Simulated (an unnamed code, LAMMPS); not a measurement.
**How settings change the result for amorphous Zn24Cd12Se15S21 (72 atoms)**

One fixed geometry of amorphous Zn24Cd12Se15S21 (72 atoms) is solved on a ladder of settings. A setting counts as converged where the r.m.s. difference of forces stays under 1 % of the r.m.s. force.

Main program and level: unnamed code; Kohn-Sham DFT, PBE, PAW (set soft_2, large core), plane waves.

### Step 1. The starting structure

The cell holds 72 atoms: 24 Zn, 12 Cd, 15 Se and 21 S. Cell: a = 11.871 Å, b = 11.871 Å, c = 11.871 Å, α = 90.0°, β = 90.0°, γ = 90.0°. 72 atoms (24 Zn, 12 Cd, 15 Se, 21 S) placed at random at 4.74 g/cm³, melted at 2500 K for 10 ps at fixed volume with the Stillinger-Weber II-VI potential (Zhou et al., Phys. Rev. B 88, 085309 (2013)). Quenched from 2500 K to 300 K at 500 K/ps and fixed volume, held 5 ps.

Limits known from the start: The quench rate of 500 K/ps is many orders above laboratory rates, so the cell is likely richer in defects and strain than a real sample. The network of bonds at the start is that of the classical potential that made the cell, and needn't be the one that DFT or experiment would give. Only the Γ point is sampled, in a cell whose shortest periodic width is 12 Å.

### Step 2. Making the structure

A classical potential supplies the starting structure, since it reaches far longer times than DFT.

This step: classical MD, Stillinger-Weber II-VI potential (Zhou et al., Phys. Rev. B 88, 085309 (2013)) (LAMMPS 22 Jul 2025 - Update 4).

File in.lmp:

```
# melt-quench of Zn24Cd12Se15S21
units metal
atom_style atomic
boundary p p p
region box block 0 11.8708 0 11.8708 0 11.8708
create_box 4 box
mass 1 65.3800   # Zn
mass 2 112.4140   # Cd
mass 3 78.9710   # Se
mass 4 32.0600   # S
create_atoms 1 random 24 708061 NULL overlap 2.05 maxtry 2000
create_atoms 2 random 12 708068 NULL overlap 2.05 maxtry 2000
create_atoms 3 random 15 708075 NULL overlap 2.05 maxtry 2000
create_atoms 4 random 21 708082 NULL overlap 2.05 maxtry 2000
pair_style sw
pair_coeff * * CdTeZnSeHgS0.sw Zn Cd Se S
neigh_modify delay 0 every 1 check yes
thermo_style custom step time temp pe press density
thermo_modify norm yes
timestep 0.001
thermo 100
min_style cg
minimize 1e-4 1e-4 200 2000
reset_timestep 0
velocity all create 2500 708062 mom yes dist gaussian
fix lim all nve/limit 0.05
fix lan all langevin 2500 2500 0.1 708063 zero yes
thermo 500
run 1000 post no
unfix lim
unfix lan
thermo 1666
fix md all nvt temp 2500 2500 0.1
run 10000 post no
unfix md
thermo 440
fix md all nvt temp 2500 300 0.1
run 4400 post no
unfix md
thermo 2500
fix md all nvt temp 300 300 0.1
run 5000 post no
unfix md
write_dump all custom glass.dump id type xs ys zs modify sort id
```

The run is started by

```bash
$ lmp -in in.lmp -log none -nocite
```

Numbers of over 12 decimals in the logs are rounded to 6 here.

What it wrote:

```text
LAMMPS (22 Jul 2025 - Update 4)
Created orthogonal box = (0 0 0) to (11.8708 11.8708 11.8708)
Created 24 atoms
Created 12 atoms
Created 15 atoms
Created 21 atoms
   Step          Time           Temp          PotEng         Press         Density
         0   0              0              0.85948457     653069.92      4.7409514
       100   0.1            0             -2.2220212      6368.5932      4.7409514
       116   0.116          0             -2.2299323      10066.943      4.7409514
Minimization stats:
  Stopping criterion = energy tolerance
  Energy initial, next-to-last, final =
     0.859484570600255  -2.22971754715111  -2.22993225156138
  Force two-norm initial, final = 128.22983 0.49529784
  Iterations, force evaluations = 116 171
   Step          Time           Temp          PotEng         Press         Density
         0   0              2500          -2.2299323      24717.095      4.7409514
       500   0.5            2908.1901     -1.9324578      78130.659      4.7409514
      1000   1              2539.8789     -1.8757113      45459.063      4.7409514
   Step          Time           Temp          PotEng         Press         Density
      1000   1              2539.8789     -1.8757113      45459.064      4.7409514
      1666   1.666          2300.0247     -1.8514221      80898.294      4.7409514
      3332   3.332          2115.64       -1.9074         76467.749      4.7409514
      4998   4.998          2958.3401     -1.9080566      54962.948      4.7409514
      6664   6.664          2602.1135     -1.8777989      81430.438      4.7409514
      8330   8.33           2131.9071     -1.9775307      53936.431      4.7409514
[... 2 lines left out ...]
   Step          Time           Temp          PotEng         Press         Density
[... 11 lines left out ...]
   Step          Time           Temp          PotEng         Press         Density
     15400   15.4           366.72734     -2.3682217      6735.9286      4.7409514
     17500   17.5           304.77485     -2.4323783      16476.925      4.7409514
     20000   20             261.70369     -2.4297331      16791.859      4.7409514
     20400   20.4           291.02841     -2.4277926      11149.445      4.7409514
```

### Step 3. Plane-wave single point

This run is the reference for what follows, at a cutoff of 420 eV.

File input.yaml:

```yaml
crystal:
  lattice:
    - [11.8708, 0.0, 0.0]
    - [0.0, 11.8708, 0.0]
    - [0.0, 0.0, 11.8708]
  atoms:
    - { symbol: Zn, position: [0.8422, 0.82186, 0.30048] }
    - { symbol: Zn, position: [0.04844, 0.82356, 0.08055] }
    - { symbol: Zn, position: [0.94774, 0.59683, 0.35223] }
    - { symbol: Zn, position: [0.25514, 0.31044, 0.69634] }
    - { symbol: Zn, position: [0.36726, 0.25736, 0.39212] }
    - { symbol: Zn, position: [0.21757, 0.45599, 0.19201] }
    - { symbol: Zn, position: [0.5215, 0.7114, 0.47643] }
    - { symbol: Zn, position: [0.46665, 0.56024, 0.34008] }
    - { symbol: Zn, position: [0.54165, 0.03828, 0.27638] }
    - { symbol: Zn, position: [0.82026, 0.84441, 0.94911] }
    - { symbol: Zn, position: [0.08978, 0.80525, 0.55006] }
    - { symbol: Zn, position: [0.38957, 0.23585, 0.03147] }
    - { symbol: Zn, position: [0.87727, 0.69507, 0.74441] }
    - { symbol: Zn, position: [0.35309, 0.725, 0.02345] }
    - { symbol: Zn, position: [0.5651, 0.89764, 0.90089] }
    - { symbol: Zn, position: [0.16511, 0.04494, 0.35606] }
    - { symbol: Zn, position: [0.19467, 0.52144, 0.53196] }
    - { symbol: Zn, position: [0.27245, 0.74692, 0.31048] }
    - { symbol: Zn, position: [0.63941, 0.71046, 0.19071] }
    - { symbol: Zn, position: [0.45603, 0.40704, 0.64687] }
    - { symbol: Zn, position: [0.6947, 0.89768, 0.57585] }
    - { symbol: Zn, position: [0.40566, 0.72207, 0.69101] }
    - { symbol: Zn, position: [0.70324, 0.53436, 0.49878] }
    - { symbol: Zn, position: [0.67166, 0.22161, 0.51181] }
    - { symbol: Cd, position: [0.5977, 0.55256, 0.89427] }
    - { symbol: Cd, position: [0.24266, 0.98903, 0.85865] }
    - { symbol: Cd, position: [0.83051, 0.1359, 0.17284] }
    - { symbol: Cd, position: [0.13172, 0.56494, 0.85817] }
    - { symbol: Cd, position: [0.86867, 0.51041, 0.08001] }
    - { symbol: Cd, position: [0.90161, 0.37645, 0.72626] }
    - { symbol: Cd, position: [0.66574, 0.33746, 0.19451] }
    - { symbol: Cd, position: [0.97792, 0.27994, 0.39966] }
    - { symbol: Cd, position: [0.99725, 0.10802, 0.63439] }
    - { symbol: Cd, position: [0.4118, 0.05241, 0.60527] }
    - { symbol: Cd, position: [0.07585, 0.25085, 0.97488] }
    - { symbol: Cd, position: [0.65807, 0.21757, 0.86139] }
    - { symbol: Se, position: [0.51107, 0.92292, 0.46326] }
    - { symbol: Se, position: [0.54592, 0.22424, 0.66968] }
    - { symbol: Se, position: [0.07421, 0.45469, 0.03521] }
    - { symbol: Se, position: [0.48066, 0.04911, 0.0653] }
    - { symbol: Se, position: [0.92095, 0.19322, 0.82803] }
    - { symbol: Se, position: [0.81376, 0.52982, 0.85971] }
    - { symbol: Se, position: [0.07278, 0.91001, 0.73322] }
    - { symbol: Se, position: [0.09673, 0.45936, 0.36676] }
    - { symbol: Se, position: [0.26793, 0.71592, 0.52363] }
    - { symbol: Se, position: [0.21627, 0.17532, 0.53387] }
    - { symbol: Se, position: [0.75395, 0.04483, 0.97682] }
    - { symbol: Se, position: [0.34075, 0.61063, 0.85012] }
    - { symbol: Se, position: [0.0651, 0.17728, 0.1997] }
    - { symbol: Se, position: [0.55769, 0.35172, 0.00432] }
    - { symbol: Se, position: [0.31623, 0.94025, 0.25747] }
    - { symbol: S, position: [0.23571, 0.89013, 0.04975] }
    - { symbol: S, position: [0.70357, 0.80069, 0.75733] }
    - { symbol: S, position: [0.55839, 0.22156, 0.34346] }
    - { symbol: S, position: [0.26301, 0.20101, 0.87666] }
    - { symbol: S, position: [0.55334, 0.73176, 0.01102] }
    - { symbol: S, position: [0.34202, 0.60711, 0.19181] }
    - { symbol: S, position: [0.29022, 0.27254, 0.2036] }
    - { symbol: S, position: [0.64835, 0.52322, 0.28612] }
    - { symbol: S, position: [0.56969, 0.57788, 0.66238] }
    - { symbol: S, position: [0.7544, 0.73465, 0.46487] }
    - { symbol: S, position: [0.82732, 0.7322, 0.11941] }
    - { symbol: S, position: [0.73837, 0.98653, 0.28625] }
    - { symbol: S, position: [0.10145, 0.43871, 0.69187] }
    - { symbol: S, position: [0.37392, 0.43655, 0.46872] }
    - { symbol: S, position: [0.08056, 0.72334, 0.25442] }
    - { symbol: S, position: [0.02344, 0.75838, 0.88075] }
    - { symbol: S, position: [0.00607, 0.91968, 0.40301] }
    - { symbol: S, position: [0.97378, 0.64399, 0.56025] }
    - { symbol: S, position: [0.81193, 0.35947, 0.53295] }
    - { symbol: S, position: [0.80227, 0.05883, 0.51705] }
    - { symbol: S, position: [0.41222, 0.90825, 0.76895] }
kpoints:
  mp_grid: { grid: [1, 1, 1] }
hamiltonian:
  xc: pbe
  pseudopotentials: { kind: paw, core: large }
scf:
  occupations: { method: gaussian, width: 0.05 }
output:
  forces: true
  stress: true
  populations: true
  dos:
    method: { smearing: { sigma: 0.1 } }
    de: 0.1
    projected: { site_lists: { Cd: [Cd], S: [S], Se: [Se], Zn: [Zn] } }
  eigenvalues: true
  write_density: true
  write_potential: true
  volumetric_format: npy
  elf: true
```

The run is started by

```bash
$ dft run input.yaml --threads 4 --pin off --max-ram 8192MiB --backend cpu --events-out ev --progress --plain --runs-dir out
```

What it wrote:

```text
Engine: dft, x86_64-unknown-linux-gnu
Pseudopotentials: kind: paw
Pseudopotential: Zn, paw, valence charge 12, recommended cutoff 420 eV (normal), Zn.paw
Pseudopotential: Cd, paw, valence charge 20, recommended cutoff 420 eV (normal), Cd.paw
Pseudopotential: Se, paw, valence charge 6, recommended cutoff 420 eV (normal), Se.paw#standard-large-core
Pseudopotential: S, paw, valence charge 6, recommended cutoff 420 eV (normal), S.paw
[... 5 lines on functional and potentials left out ...]
Crystal: 72 atoms, lattice volume = 1672.784 Å³
Basis set: ecut = 420 eV, 32675 PW (Γ), exchange–correlation on 160×160×160 points (8 copies of the dense FFT grid, shifted against one another)
Bands: 447, of which v1, the nominal top of the filled ones, is band 372 counted from 1 (371 counted from 0)
Symmetry: 1 space group operations
Space group: P1 (ITA 1), of the structure as read, at distance tolerance 1.2e-4 Å
k-points: 1
[... 9 lines on functional and potentials left out ...]
Initial density: superposition of atomic densities (chi_scale 0.1, normalization cell, long waves kept (reshape's long-wave potential 0.44 eV rms))
Initial wavefunctions: pseudopotential atomic-orbital guess
Functional: x = pbe(κ = 0.804, μ = 0.219515), c = pbe(β = 0.066725)
SCF iter   1: F=—  HF=-236358.178568 eV  |F-HF|=—  |Δ(HF+E_count)|=         —  Δρ=3.58e-2  dr2=4.33e1  ethr=3.10e-3  ⟨swp⟩=7.0  Hψ=1715  notcnv=0  defer=49
preconditioner: auto → LDOS  [insulator: Δε(μ)=0.074 eV  Ē_g=10.291 eV  σ=0.050 eV  W_gap=0.70  n_scr=388 (ndim 8)  ℏωp=23.1 eV  f_vac=0.037  D(μ)=26.17/eV (n_scr^D=146)  ε∞_Penn≈6.0  β→1.0]
SCF iter   2: F=—  HF=-236358.333365 eV  |F-HF|=—  |Δ(HF+E_count)|=   1.55e-1  Δρ=3.56e-2  dr2=3.15e1  ethr=3.10e-3  ⟨swp⟩=3.0  Hψ=910  notcnv=0  defer=63
SCF iter   3: F=—  HF=-236351.493261 eV  |F-HF|=—  |Δ(HF+E_count)|=    6.84e0  Δρ=1.03e-2  dr2=2.93e0  ethr=3.10e-3  ⟨swp⟩=3.0  Hψ=885  notcnv=0  defer=67
SCF iter   4: F=—  HF=-236351.004078 eV  |F-HF|=—  |Δ(HF+E_count)|=   4.89e-1  Δρ=4.35e-3  dr2=6.82e-1  ethr=3.94e-4  ⟨swp⟩=3.0  Hψ=752  notcnv=0  defer=67
SCF iter   5: F=—  HF=-236350.951302 eV  |F-HF|=—  |Δ(HF+E_count)|=   5.28e-2  Δρ=1.76e-3  dr2=1.70e-1  ethr=9.16e-5  ⟨swp⟩=2.0  Hψ=676  notcnv=0  defer=67
SCF iter   6: F=—  HF=-236350.948544 eV  |F-HF|=—  |Δ(HF+E_count)|=   2.76e-3  Δρ=1.31e-3  dr2=4.30e-2  ethr=2.28e-5  ⟨swp⟩=2.0  Hψ=594  notcnv=0  defer=67
SCF iter   7: F=—  HF=-236350.942646 eV  |F-HF|=—  |Δ(HF+E_count)|=   5.90e-3  Δρ=6.77e-4  dr2=2.40e-2  ethr=5.78e-6  ⟨swp⟩=2.0  Hψ=607  notcnv=0  defer=67
SCF iter   8: F=—  HF=-236350.941576 eV  |F-HF|=—  |Δ(HF+E_count)|=   1.07e-3  Δρ=5.33e-4  dr2=1.50e-2  ethr=3.22e-6  ⟨swp⟩=2.0  Hψ=596  notcnv=0  defer=67
SCF iter   9: F=—  HF=-236350.940593 eV  |F-HF|=—  |Δ(HF+E_count)|=   9.83e-4  Δρ=3.73e-4  dr2=7.35e-3  ethr=2.02e-6  ⟨swp⟩=2.0  Hψ=402  notcnv=0  defer=67
SCF iter  10: F=—  HF=-236350.939893 eV  |F-HF|=—  |Δ(HF+E_count)|=   7.00e-4  Δρ=2.41e-4  dr2=2.22e-3  ethr=9.88e-7  ⟨swp⟩=2.0  Hψ=588  notcnv=0  defer=67
[...]
SCF iter  13: F=—  HF=-236350.939707 eV  |F-HF|=—  |Δ(HF+E_count)|=   9.38e-5  Δρ=6.29e-5  dr2=1.47e-4  ethr=4.74e-8  ⟨swp⟩=3.0  Hψ=678  notcnv=0  defer=67
SCF iter  14: F=—  HF=-236350.939474 eV  |F-HF|=—  |Δ(HF+E_count)|=   2.33e-4  Δρ=4.30e-5  dr2=7.65e-5  ethr=1.98e-8  ⟨swp⟩=2.0  Hψ=609  notcnv=0  defer=67
SCF iter  15: F=—  HF=-236350.939365 eV  |F-HF|=—  |Δ(HF+E_count)|=   1.08e-4  Δρ=2.91e-5  dr2=3.38e-5  ethr=1.03e-8  ⟨swp⟩=2.0  Hψ=609  notcnv=0  defer=67
SCF iter  16: F=—  HF=-236350.939361 eV  |F-HF|=—  |Δ(HF+E_count)|=   4.74e-6  Δρ=1.85e-5  dr2=1.16e-5  ethr=4.54e-9  ⟨swp⟩=2.0  Hψ=677  notcnv=0  defer=67
SCF iter  17: F=—  HF=-236350.939360 eV  |F-HF|=—  |Δ(HF+E_count)|=   8.50e-7  Δρ=1.32e-5  dr2=5.57e-6  ethr=1.56e-9  ⟨swp⟩=2.0  Hψ=609  notcnv=0  defer=67
SCF iter  18: F=—  HF=-236350.939359 eV  |F-HF|=—  |Δ(HF+E_count)|=   6.62e-7  Δρ=7.96e-6  dr2=2.30e-6  ethr=7.49e-10  ⟨swp⟩=2.0  Hψ=677  notcnv=0  defer=67
SCF iter  19: F=—  HF=-236350.939359 eV  |F-HF|=—  |Δ(HF+E_count)|=   7.53e-8  Δρ=4.91e-6  dr2=9.35e-7  ethr=3.09e-10  ⟨swp⟩=2.0  Hψ=610  notcnv=0  defer=67
SCF iter  20: F=—  HF=-236350.939359 eV  |F-HF|=—  |Δ(HF+E_count)|=   7.34e-8  Δρ=3.20e-6  dr2=4.13e-7  ethr=1.26e-10  ⟨swp⟩=2.0  Hψ=609  notcnv=0  defer=67
SCF iter  21: F=—  HF=-236350.939359 eV  |F-HF|=—  |Δ(HF+E_count)|=   4.40e-8  Δρ=2.08e-6  dr2=1.60e-7  ethr=5.55e-11  ⟨swp⟩=2.0  Hψ=603  notcnv=0  defer=67
SCF iter  22: F=-236350.939359 eV  HF=-236350.939359 eV  |F-HF|=7.28e-8  |Δ(HF+E_count)|=   7.39e-9  Δρ=1.54e-6  dr2=9.26e-8  ethr=1.34e-11  ⟨swp⟩=20.0  Hψ=4310  notcnv=0
SCF 1 converged in 22 iterations: F = -236350.939359 eV  dr2 = 9.26e-8
  greatest PAW one-centre occupation: 1.000 electrons in one spin orbital (limit 2), on the Cd atom at site 30 (counted from 0), in its partial waves of l = 0
SCF converged after 22 iterations
Free energy (F): -236350.939359 eV
Harris-Foulkes:  -236350.939359 eV  (|F-HF|=7.28e-8)
Internal energy: -236350.882290 eV  (E = F + TS)
E sigma→0 (E₀):  -236350.910824 eV
Entropy (-TS):   -0.057069 eV (-0.793 meV/atom)
Fermi energy:    6.724237 eV
--- Per-component energies (eV) ---
  E_band       = -6332.131149
  E_kinetic    = 12918.295059
  E_local      = -101792.768154  (includes V_loc(G=0)·N_el)
  E_nonlocal   = 16562.791356
  E_hartree    = 44594.414557
  E_xc         = -10276.163417
  E_vxc        = -6923.192570  (∫ρ·V_xc dr)
  E_paw        = -138568.090174  (= ΣΔE_a)
  E_vpaw       = -16286.079337  (= ΣTr[D̂ρ^β])
  E_aug_tail   = -0.008474  (compensation charges beyond the density's cutoff)
  E_ewald      = -59789.353042
  E_smearing   = -0.057069  (= −TS)
  E_closure    = 0.000000  (closes the sum)
  Σ components = -236350.939359   (vs F -236350.939359, Δ=0.00e0)
--- Forces (eV/Å), atoms counted from 1 ---
  atom   1  Zn     0.09627248     0.47998955     0.62681799
  atom   2  Zn     0.86243332    -0.97509191     0.26078188
  atom   3  Zn     0.71940493     0.86539161     0.69629730
  atom   4  Zn    -0.20027832    -0.13375600     0.78266950
  atom   5  Zn    -0.19616127     0.35628737    -0.75910771
  atom   6  Zn    -0.11429312    -0.31755085     0.02897984
  atom   7  Zn     0.38553269     0.29631392    -0.18161075
  atom   8  Zn    -0.43015112    -0.07545044     0.05525059
  atom   9  Zn     0.39151995    -0.38278940    -0.62900521
  atom  10  Zn    -0.22674237     0.16786521    -0.48266630
  atom  11  Zn    -1.04467772     0.43890217    -0.22865686
  atom  12  Zn    -0.26785028    -0.56043404     0.32122522
  atom  13  Zn    -0.04560954     0.02904298    -0.57680239
  atom  14  Zn    -0.09789533     0.09987229    -0.00557032
[...]
atom  71  S     -0.00294900     0.52090187     0.66210534
  atom  72  S      1.01907887    -0.26341883    -0.24271506
  max |Σ_I F_I| component: 2.74e-5 eV/Å
--- Stress (GPa, compression-positive) ---
        0.341876       0.581129      -0.072885
        0.581129       0.694925       0.238638
       -0.072885       0.238638      -1.082888
  P = ⅓ Tr σ = -0.0154 GPa (-0.154 kbar)
--- Band table (eV) ---
  k-point 0: bands = ["-96.1419", "-96.1413", "-96.1003", "-96.0965", [... 431 levels ...], "11.7437", "11.8064", "11.8144", "11.8724", "11.9050", "11.9635", "12.0255", "12.0369", "12.0686", "12.1554", "12.1679", "12.2805"]
--- Löwdin populations: 72 sites ---
  site symbol       q [e]
     0     Zn     10.7670
     1     Zn     10.8342
     2     Zn     10.8816
[...]
71      S      7.0448
  spilling = 0.010426 (of n_electrons = 744.000000)
```

Wall time 35 s (4 threads of AMD EPYC 9R45, shared host); peak memory 2.4 GiB; 78 s of CPU time.

Reading the cycles: dr2 is the Hartree energy of the density residual (eV), the measure of convergence; HF is the Harris–Foulkes estimate of the energy, which meets the free energy F at convergence.

The program notes that potentials were chosen by core size.

Numbers from this run:

* free energy: -236350.9394 eV
* free energy per atom: -3282.6519 eV/atom
* SCF cycles: 22
* pressure: -0.01536 GPa
* r.m.s. force component: 0.4444 eV/Å
* longest force: 1.361 eV/Å
* Fermi energy: 6.724 eV
* levels partly filled by over 2 per cent: 3
* spilling of the projection: 0.01043

The r.m.s. force component of 0.44 eV/Å and the pressure of -0.015 GPa set the scale for the differences below.

[end of part 1 of 3]

[Logs are printed without paths, hosts, clocks, repeated set-up lines and the standing remarks that a program may print on its own settings, such as how far it seeks lower states.]

[Hosts, paths, dates, database ids (printed as entryN), source tags and the programs' standing remarks are cut or masked in the printed files.]
